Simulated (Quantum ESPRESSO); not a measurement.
# The (110) face of fcc Sr (8-atom slab): surface electronic structure, part 6 of 6

Wanted: the bands by layer, the work function or ionisation potential, and valence spectra of the (110) face of fcc Sr (8-atom slab).

Quantum ESPRESSO 7.5; DFT, PBEsol, plane waves, ultrasoft GBRV pseudopotentials, scalar-relativistic.

So far, work function, upper face (eV): step 5 (planar potential and vacuum level) 2.60; step 9 (cutoff 680.3 eV) 2.61.

### 10. Projected DOS and spectra: ecutwfc = 50

Level of this step: DFT, PBEsol, plane waves, ultrasoft GBRV pseudopotentials, scalar-relativistic; changed: ecutwfc = 50 (Quantum ESPRESSO).

projwfc.x splits the states by atom and shell, which the spectra need, since each shell has its own cross section.

Contents of projwfc.in:

```
&projwfc
  prefix = 'pes'
  outdir = './tmp'
  filpdos = 'pes'
  ngauss = 0
  degauss = 0.01102
  DeltaE = 0.05
  Emin = -27.92
  Emax = 14.08
/
```

On the command line:

```console
> OMP_NUM_THREADS=1 mpirun -n 4 projwfc.x -in projwfc.in > projwfc.out
```

What it wrote:

```text
[banner, memory and clock lines left out]
Program PROJWFC v.7.5 starts

          URL

     ./tmp/pes.save/

     IMPORTANT: XC functional enforced from input :
     Exchange-correlation= PBESOL
                           (   1   4  10   8   0   0   0)
     Any further DFT definition will be discarded
     Please, verify this is what you really want

     Check: negative core charge=   -0.000002

     negative rho (up, down):  5.362E-01 0.000E+00

     Gaussian broadening (read from input): ngauss,degauss=   0    0.011020

     Calling projwave ....
     one sub-group per band group will be used

     linear algebra parallelized on   4 procs

  Problem Sizes
  natomwfc =          104
  nx       =           52
  nbnd     =           65
  nkstot   =           24
  npwx     =         7514
  nkb      =          144

     Atomic states used for projection
     (read from pseudopotential files):

     state #   1: atom   1 (Sr ), wfc  1 (l=0 m= 1)
     state #   2: atom   1 (Sr ), wfc  2 (l=1 m= 1)
     state #   3: atom   1 (Sr ), wfc  2 (l=1 m= 2)
     state #   4: atom   1 (Sr ), wfc  2 (l=1 m= 3)
     state #   5: atom   1 (Sr ), wfc  3 (l=2 m= 1)
     state #   6: atom   1 (Sr ), wfc  3 (l=2 m= 2)
     state #   7: atom   1 (Sr ), wfc  3 (l=2 m= 3)
     state #   8: atom   1 (Sr ), wfc  3 (l=2 m= 4)
     state #   9: atom   1 (Sr ), wfc  3 (l=2 m= 5)
     state #  10: atom   1 (Sr ), wfc  4 (l=0 m= 1)
     state #  11: atom   1 (Sr ), wfc  5 (l=1 m= 1)
     state #  12: atom   1 (Sr ), wfc  5 (l=1 m= 2)
     state #  13: atom   1 (Sr ), wfc  5 (l=1 m= 3)
     state #  14: atom   2 (Sr ), wfc  1 (l=0 m= 1)
     state #  15: atom   2 (Sr ), wfc  2 (l=1 m= 1)
     state #  16: atom   2 (Sr ), wfc  2 (l=1 m= 2)
[...]
state #  97: atom   8 (Sr ), wfc  3 (l=2 m= 2)
     state #  98: atom   8 (Sr ), wfc  3 (l=2 m= 3)
     state #  99: atom   8 (Sr ), wfc  3 (l=2 m= 4)
     state # 100: atom   8 (Sr ), wfc  3 (l=2 m= 5)
     state # 101: atom   8 (Sr ), wfc  4 (l=0 m= 1)
     state # 102: atom   8 (Sr ), wfc  5 (l=1 m= 1)
     state # 103: atom   8 (Sr ), wfc  5 (l=1 m= 2)
     state # 104: atom   8 (Sr ), wfc  5 (l=1 m= 3)

 k =   0.0000000000  0.0000000000  0.0000000000
==== e(   1) =   -35.09091 eV ====
     psi = 0.473*[#   1]+0.473*[#  92]+0.011*[#  24]+0.011*[#  89]+0.004*[#  23]
          +0.004*[#  88]+0.004*[#   8]+0.004*[#  99]+0.003*[#  37]+0.003*[#  76]
          +0.001*[#  31]+0.001*[#  70]
    |psi|^2 = 1.000
==== e(   2) =   -35.09091 eV ====
     psi = 0.473*[#   1]+0.473*[#  92]+0.011*[#  24]+0.011*[#  89]+0.004*[#  23]
          +0.004*[#  88]+0.004*[#   8]+0.004*[#  99]+0.003*[#  37]+0.003*[#  76]
          +0.001*[#  31]+0.001*[#  70]
    |psi|^2 = 1.000
==== e(   3) =   -34.51330 eV ====
     psi = 0.458*[#  40]+0.458*[#  53]+0.017*[#  37]+0.017*[#  76]+0.008*[#  50]
          +0.008*[#  63]+0.005*[#  36]+0.005*[#  75]+0.003*[#  24]+0.003*[#  89]
          +0.002*[#  27]+0.002*[#  66]+0.002*[#  44]+0.002*[#  57]+0.001*[#  23]
          +0.001*[#  88]
    |psi|^2 = 1.000
==== e(   4) =   -34.50481 eV ====
     psi = 0.465*[#  40]+0.465*[#  53]+0.010*[#  50]+0.010*[#  63]+0.009*[#  49]
          +0.009*[#  62]+0.007*[#  47]+0.007*[#  60]+0.002*[#  37]+0.002*[#  76]
          +0.002*[#  24]+0.002*[#  31]+0.002*[#  70]+0.002*[#  89]
    |psi|^2 = 1.000
==== e(   5) =   -34.46059 eV ====
     psi = 0.445*[#  14]+0.445*[#  79]+0.017*[#  27]+0.017*[#  66]+0.010*[#  37]
          +0.010*[#  76]+0.008*[#  11]+0.008*[# 102]+0.006*[#  50]+0.006*[#  63]
          +0.005*[#  10]+0.005*[# 101]+0.003*[#  21]+0.003*[#  86]+0.002*[#  36]
          +0.002*[#  75]+0.001*[#   8]+0.001*[#  23]+0.001*[#  99]
    |psi|^2 = 1.000
==== e(   6) =   -34.46057 eV ====
     psi = 0.447*[#  14]+0.447*[#  79]+0.017*[#  27]+0.017*[#  66]+0.008*[#  37]
          +0.008*[#  76]+0.008*[#  11]+0.008*[# 102]+0.005*[#  10]+0.005*[# 101]
          +0.003*[#  21]+0.003*[#  86]+0.003*[#  50]+0.003*[#  63]+0.002*[#  36]
          +0.002*[#  49]+0.002*[#  62]+0.002*[#  75]+0.001*[#   8]+0.001*[#  44]
          +0.001*[#  57]+0.001*[#  99]
    |psi|^2 = 1.000
==== e(   7) =   -34.43536 eV ====
     psi = 0.440*[#  27]+0.440*[#  66]+0.019*[#  14]+0.019*[#  79]+0.013*[#  50]
          +0.013*[#  63]+0.006*[#  24]+0.006*[#  89]+0.004*[#  36]+0.004*[#  75]
          +0.004*[#  34]+0.004*[#  73]+0.004*[#  23]+0.004*[#  88]+0.002*[#  44]
          +0.002*[#  57]+0.002*[#  21]+0.002*[#  86]+0.001*[#   5]+0.001*[#  96]
          +0.001*[#  40]+0.001*[#  53]
    |psi|^2 = 1.000
==== e(   8) =   -34.43520 eV ====
     psi = 0.450*[#  27]+0.450*[#  66]+0.018*[#  14]+0.018*[#  79]+0.007*[#  24]
          +0.007*[#  89]+0.004*[#  34]+0.004*[#  73]+0.004*[#  23]+0.004*[#  88]
          +0.004*[#  49]+0.004*[#  62]+0.003*[#  36]+0.003*[#  75]+0.002*[#  50]
          +0.002*[#  63]+0.002*[#  21]+0.002*[#  40]+0.002*[#  53]+0.002*[#  86]
          +0.001*[#   5]+0.001*[#  96]+0.001*[#  47]+0.001*[#  60]
    |psi|^2 = 1.000
==== e(   9) =   -17.10832 eV ====
     psi = 0.492*[#   2]+0.492*[#  93]+0.002*[#  18]+0.002*[#  28]+0.002*[#  37]
          +0.002*[#  67]+0.002*[#  76]+0.002*[#  83]
    |psi|^2 = 1.000
==== e(  10) =   -17.10831 eV ====
     psi = 0.492*[#   2]+0.492*[#  93]+0.002*[#  18]+0.002*[#  28]+0.002*[#  37]
          +0.002*[#  67]+0.002*[#  76]+0.002*[#  83]
    |psi|^2 = 1.000
==== e(  11) =   -17.07050 eV ====
     psi = 0.490*[#   3]+0.490*[#  94]+0.003*[#  25]+0.003*[#  90]+0.003*[#  16]
          +0.003*[#  81]+0.003*[#  19]+0.003*[#  84]
    |psi|^2 = 1.000
==== e(  12) =   -17.07050 eV ====
     psi = 0.490*[#   3]+0.490*[#  94]+0.003*[#  25]+0.003*[#  90]+0.003*[#  16]
          +0.003*[#  81]+0.003*[#  19]+0.003*[#  84]
    |psi|^2 = 1.000
==== e(  13) =   -16.98929 eV ====
     psi = 0.486*[#   4]+0.486*[#  95]+0.013*[#  13]+0.013*[# 104]
    |psi|^2 = 1.000
==== e(  14) =   -16.98929 eV ====
     psi = 0.486*[#   4]+0.486*[#  95]+0.013*[#  13]+0.013*[# 104]
    |psi|^2 = 1.000
==== e(  15) =   -16.56614 eV ====
     psi = 0.410*[#  42]+0.410*[#  55]+0.064*[#  29]+0.064*[#  68]+0.014*[#  16]
[...]
+0.002*[#  32]+0.002*[#  71]
    |psi|^2 = 1.000
==== e(  16) =   -16.54205 eV ====
     psi = 0.359*[#  41]+0.359*[#  54]+0.121*[#  15]+0.121*[#  80]+0.008*[#  28]
[...]
|psi|^2 = 1.000
[...]
psi = 0.314*[#  41]+0.314*[#  54]+0.146*[#  15]+0.146*[#  80]+0.029*[#  28]
[...]
psi = 0.202*[#  29]+0.202*[#  68]+0.154*[#  42]+0.154*[#  55]+0.131*[#  16]
[...]
+0.001*[#   6]+0.001*[#  94]+0.001*[#  97]
[...]
+0.002*[#  97]
[...]
+0.011*[#  65]+0.003*[#  17]+0.003*[#  82]
[...]
+0.001*[#  97]
[...]
+0.001*[# 101]+0.001*[# 102]+0.001*[#  18]+0.001*[#  83]
[...]
+0.001*[#  76]+0.001*[#  11]+0.001*[# 102]
[...]
+0.001*[#  52]+0.001*[#  65]
[...]
+0.002*[#  52]+0.002*[#  65]
[...]
+0.001*[#  51]+0.001*[#  64]+0.001*[#  19]+0.001*[#  84]
[...]
+0.002*[#  51]+0.002*[#  64]
[...]
+0.003*[#   1]+0.003*[#  92]+0.001*[#  31]+0.001*[#  70]
[...]
+0.003*[#  67]
[...]
+0.002*[#  83]
[...]
+0.001*[#  28]+0.001*[#  67]
[...]
+0.001*[#  89]
[...]
+0.002*[#  93]+0.001*[#  41]+0.001*[#  54]
[...]
+0.001*[#  44]+0.001*[#  57]+0.001*[#   1]+0.001*[#  92]
[...]
+0.001*[#   2]+0.001*[#  93]
[...]
+0.003*[#  50]+0.003*[#  63]+0.002*[#  28]+0.002*[#  67]
[...]
+0.002*[#  49]+0.002*[#  62]+0.002*[#  31]+0.002*[#  70]
[...]
+0.001*[#   3]+0.001*[#  29]+0.001*[#  68]+0.001*[#  94]
[...]
+0.001*[#  58]+0.001*[#  81]
[...]
+0.001*[#  63]
[...]
+0.006*[#  25]+0.006*[#  90]+0.001*[#   3]+0.001*[#  94]
[...]
+0.001*[#  75]
[...]
+0.001*[#   3]+0.001*[#  94]+0.001*[#  38]+0.001*[#  77]
[...]
+0.024*[#  25]+0.024*[#  90]+0.003*[#  38]+0.003*[#  77]
[...]
+0.004*[#  38]+0.004*[#  77]
[...]
+0.001*[#  63]
[...]
+0.133*[#  61]+0.084*[#   9]+0.084*[# 100]
[...]
+0.020*[#  25]+0.020*[#  90]+0.003*[#  38]+0.003*[#  77]
[...]
+0.116*[#  74]+0.015*[#  48]+0.015*[#  61]
[...]
+0.001*[# 102]
[...]
+0.070*[#  59]+0.033*[#  20]+0.033*[#  85]
[...]
+0.035*[#  59]+0.001*[#  26]+0.001*[#  91]
[...]
+0.072*[#  87]+0.014*[#  35]+0.014*[#  74]
[...]
k =   0.0000000000  0.1414213125  0.0000000000
[...]
+0.001*[#  70]+0.001*[#  10]+0.001*[# 101]
[...]
+0.001*[#  70]+0.001*[#  10]+0.001*[# 101]
[...]
+0.001*[#  78]
[...]
+0.001*[#  13]+0.001*[# 104]+0.001*[#  36]+0.001*[#  75]
[...]
+0.001*[# 104]+0.001*[#  44]+0.001*[#  57]
[...]
+0.001*[#   5]+0.001*[#  96]+0.001*[#  21]+0.001*[#  86]
[...]
psi = 0.488*[#   4]+0.488*[#  95]+0.009*[#  13]+0.009*[# 104]
[...]
psi = 0.488*[#   4]+0.488*[#  95]+0.009*[#  13]+0.009*[# 104]
[...]
+0.001*[#  65]
[...]
+0.002*[#  60]
[...]
+0.001*[#  97]
[...]
+0.002*[#  82]
[...]
+0.001*[#  10]+0.001*[# 101]
[...]
+0.002*[#  65]
[...]
+0.002*[#  51]+0.002*[#  64]
[...]
+0.001*[#  78]+0.001*[#  79]
[...]
+0.001*[#   2]+0.001*[#  93]
[...]
k =   0.0000000000  0.2828426250  0.0000000000
[...]
k =   0.0000000000  0.4242639376  0.0000000000
[...]
+0.001*[#  70]+0.001*[#  18]+0.001*[#  83]
[...]
+0.002*[#   5]+0.002*[#  96]+0.001*[#  40]+0.001*[#  53]
[...]
+0.001*[#  91]+0.001*[#  37]+0.001*[#  76]
[...]
+0.001*[#  91]+0.001*[#  37]+0.001*[#  76]
[...]
+0.001*[#  78]+0.001*[#  37]+0.001*[#  76]
[...]
+0.001*[#  32]+0.001*[#  71]+0.001*[#  38]+0.001*[#  77]
[...]
+0.001*[#  75]
[...]
+0.001*[#  83]+0.001*[#  89]
[...]
+0.002*[#  89]
[...]
+0.001*[#  65]
[...]
+0.001*[#  90]+0.001*[# 103]
[...]
+0.001*[#  88]
[...]
+0.002*[#  52]+0.002*[#  65]+0.002*[#  26]+0.002*[#  91]
[...]
+0.001*[#  51]+0.001*[#  64]
[...]
+0.002*[#  56]+0.002*[#  26]+0.002*[#  91]
[...]
+0.001*[#  31]+0.001*[#  70]+0.001*[#  92]+0.001*[#   8]
[...]
+0.011*[#  59]+0.01
[... cut ...]
2*[#  55]+0.002*[#  75]+0.002*[#  28]
[...]
+0.001*[#  38]+0.001*[#  77]
[...]
+0.001*[#  54]+0.001*[#  73]+0.001*[#  29]+0.001*[#  68]
[...]
+0.001*[#  54]+0.001*[#  73]+0.001*[#  29]+0.001*[#  68]
[...]
+0.001*[#  47]+0.001*[#  60]+0.001*[#  16]+0.001*[#  81]
[...]
+0.001*[#  85]
[...]
+0.001*[#  85]
[...]
+0.002*[#  71]+0.002*[#  51]+0.002*[#  64]
[...]
+0.002*[#  71]+0.002*[#  51]+0.002*[#  64]
    |psi|^2 = 0.994
==== e(  51) =     3.15054 eV ====
     psi = 0.121*[#  46]+0.121*[#  59]+0.067*[#  35]+0.067*[#  74]+0.060*[#  20]
[...]
+0.001*[# 101]
    |psi|^2 = 0.993
==== e(  52) =     3.15054 eV ====
     psi = 0.121*[#  46]+0.121*[#  59]+0.067*[#  35]+0.067*[#  74]+0.060*[#  20]
[...]
+0.001*[# 101]
    |psi|^2 = 0.993
==== e(  53) =     3.45580 eV ====
     psi = 0.135*[#  20]+0.135*[#  85]+0.087*[#   9]+0.087*[# 100]+0.040*[#   7]
[...]
+0.001*[#  45]+0.001*[#  58]
    |psi|^2 = 0.990
==== e(  54) =     3.45580 eV ====
     psi = 0.135*[#  20]+0.135*[#  85]+0.087*[#   9]+0.087*[# 100]+0.040*[#   7]
[...]
+0.001*[#  45]+0.001*[#  58]
    |psi|^2 = 0.990
==== e(  55) =     3.72016 eV ====
     psi = 0.077*[#   6]+0.077*[#  97]+0.050*[#  33]+0.050*[#  72]+0.047*[#   5]
[...]
+0.001*[#  32]+0.001*[#  71]
    |psi|^2 = 0.988
==== e(  56) =     3.72016 eV ====
     psi = 0.077*[#   6]+0.077*[#  97]+0.050*[#  33]+0.050*[#  72]+0.047*[#   5]
[...]
+0.001*[#  32]+0.001*[#  71]
    |psi|^2 = 0.988
==== e(  57) =     3.96807 eV ====
     psi = 0.187*[#   5]+0.187*[#  96]+0.075*[#  31]+0.075*[#  70]+0.036*[#  44]
[...]
+0.004*[#  19]+0.004*[#  84]+0.004*[# 100]+0.002*[#  12]+0.002*[#  35]
          +0.002*[#  74]+0.002*[# 103]+0.002*[#  36]+0.002*[#  75]
    |psi|^2 = 0.987
==== e(  58) =     3.96808 eV ====
     psi = 0.187*[#   5]+0.187*[#  96]+0.075*[#  31]+0.075*[#  70]+0.036*[#  44]
          +0.036*[#  57]+0.035*[#  22]+0.035*[#  87]+0.027*[#   6]+0.027*[#  97]
          +0.026*[#  34]+0.026*[#  73]+0.017*[#  32]+0.017*[#  71]+0.012*[#  11]
          +0.012*[# 102]+0.010*[#  46]+0.010*[#  59]+0.009*[#  48]+0.009*[#  61]
          +0.008*[#  21]+0.008*[#  86]+0.007*[#  20]+0.007*[#  85]+0.006*[#   8]
          +0.006*[#  99]+0.006*[#  45]+0.006*[#  58]+0.006*[#  18]+0.006*[#  83]
          +0.005*[#  47]+0.005*[#  60]+0.004*[#  33]+0.004*[#  72]+0.004*[#   9]
          +0.004*[#  19]+0.004*[#  84]+0.004*[# 100]+0.002*[#  12]+0.002*[#  35]
          +0.002*[#  74]+0.00
```

Run time: 6.4 s. Hardware: 4 MPI ranks of Arm Neoverse V1, shared host; 26 s of CPU time.

This step gave:

```
share of occupied states in no projected shell : 5.00e-4 of the occupied states in the window
DOS at the Fermi level                         : 11.76 states/eV/cell
```

Simulated valence spectra by photon energy, shown to 13 eV, since a deeper line would dwarf them at some energies; the 100 % can be that line's tail at the edge; this run's widths, added to any smearing of the DOS itself: Gaussian 0.3 eV, Lorentzian 0.2 eV. Intensity against binding energy, zero at the Fermi level; values in % of the maximum within 13 eV:

```csv
binding energy (eV),21.2 eV,150 eV,900 eV,1486.7 eV,5950 eV
-1.0,2.20,2.40,2.68,2.91,3.11
-0.5,6.53,6.73,6.98,7.20,6.48
0.0,63.0,62.7,61.7,60.8,44.6
0.5,95.5,95.9,97.7,98.5,86.4
1.0,69.9,74.1,79.9,85.8,99.8
1.5,34.7,41.9,48.1,56.3,86.8
2.0,15.8,23.7,29.7,38.4,75.5
2.5,7.13,14.7,20.0,28.1,65.6
3.0,2.91,8.84,12.9,19.3,50.6
3.5,1.11,3.65,5.61,8.45,22.3
4.0,0.566,1.19,1.85,2.56,5.04
4.5,0.393,0.824,1.37,1.87,3.22
5.0,0.295,0.689,1.22,1.69,2.77
5.5,0.231,0.620,1.17,1.64,2.62
6.0,0.186,0.586,1.17,1.65,2.61
6.5,0.154,0.573,1.19,1.70,2.68
7.0,0.129,0.575,1.24,1.78,2.80
7.5,0.110,0.590,1.31,1.89,2.97
8.0,0.0952,0.615,1.40,2.03,3.19
8.5,0.0830,0.650,1.52,2.20,3.45
9.0,0.0731,0.696,1.65,2.40,3.77
9.5,0.0648,0.754,1.81,2.65,4.16
10.0,0.0579,0.826,2.01,2.94,4.61
10.5,0.0520,0.913,2.25,3.29,5.17
11.0,0.0470,1.02,2.53,3.72,5.84
11.5,-,1.15,2.88,4.24,6.66
12.0,-,1.32,3.32,4.88,7.67
12.5,-,1.53,3.87,5.69,8.95
```

Maxima picked by a test of local sharpness, so broad peaks and shoulders can be missing; peaks within 0.45 eV of a curve's cut are left out. Valence peaks, by row:

```csv
photon energy (eV),binding energy (eV),height (% of the maximum within 13 eV),main shell,its share (%)
21.2,0.3489,100,Sr 4d,98.21
150,19.1,1241,Sr 4p,99.64
150,18.55,1782,Sr 4p,99.37
150,0.3489,100,Sr 4d,91.46
900,19.1,2435,Sr 4p,99.81
900,18.55,5189,Sr 4p,99.75
900,0.3989,100,Sr 4d,85.68
1487,19.05,3498,Sr 4p,99.86
1487,18.55,7744,Sr 4p,99.81
1487,0.3989,100,Sr 4d,77.92
5950,18.55,12347,Sr 4p,99.88
5950,0.9989,100,Sr 5s,59.87
```

Spectra as before, but with a recipe of its own (widths, and in some runs the light), which changes peak heights and what is resolved: Gaussian 0.3 eV, Lorentzian 0.2 eV plus 0 times the binding energy, unpolarised light, analyser at 54.7°, emission 45° from the normal, Fermi edge at 300 K; some photon energies differ too.

Side by side:

```csv
quantity,this run,base run,difference
DOS at the Fermi level (states/eV/cell),11.759,11.798,-0.0395
```

### 11. Outcome

```
work function                                                                : 2.60 eV
states held at the top                                                       : 0.50 eV at Y (49 % on each face); 0.95 eV at Γ (44 % on each face); 1.00 eV at Γ (46 % on each face); 1.24 eV at X (47 % on each face)
Sr 4d centre of the filled part above −10 eV, from the plotted curve, middle : -0.77 eV
```

What this shows: The Fermi level of the (110) face of fcc Sr (8-atom slab) lies 2.60 eV below the vacuum. 7 levels of weight over 0.3 between −3.0 and 2.7 eV at the labelled points keep to the outer layers (over 36 % in the top region, under 6 % in the middle), as surface states do (in so thin a slab a quantum-well level with a node in the middle can look the same); of these the nearest to the zero is at 0.50 eV (Y), an empty state that only inverse or two-photon photoemission would see. At 21.2 eV the valence spectrum has its highest listed peaks within 10.8 eV at 0.1 eV (Sr 4d) and 0.4 eV (Sr 4d). At 1486.7 eV the valence spectrum has its highest listed peaks within 13 eV at 0.2 eV (Sr 4d), 0.4 eV (Sr 4d), 0.8 eV (Sr 4d), 1.7 eV (mixed, Sr 5s leading) and 2.6 eV (Sr 5s), and the deeper Sr 4p line at 18.6 eV is higher still (without the spin–orbit splitting that a measurement shows). The shell named is the one with most of the intensity, cross sections included, not always the one with most states there. Small or evenly spaced maxima in the DOS and spectra can be ripples of the k-mesh or the slab's few quantum-well levels.

[Logs are printed without paths, hosts, clocks, repeated set-up lines and the standing remarks that a program may print on its own settings, such as how far it seeks lower states.]

[Hosts, paths, dates, database ids (printed as entryN), source tags and the programs' standing remarks are cut or masked in the printed files.]

[Maps of the electrostatic potential energy from the unnamed code leave out the sawtooth potential of an applied field or a dipole correction, so their vacuum need not be flat; work functions include it.]
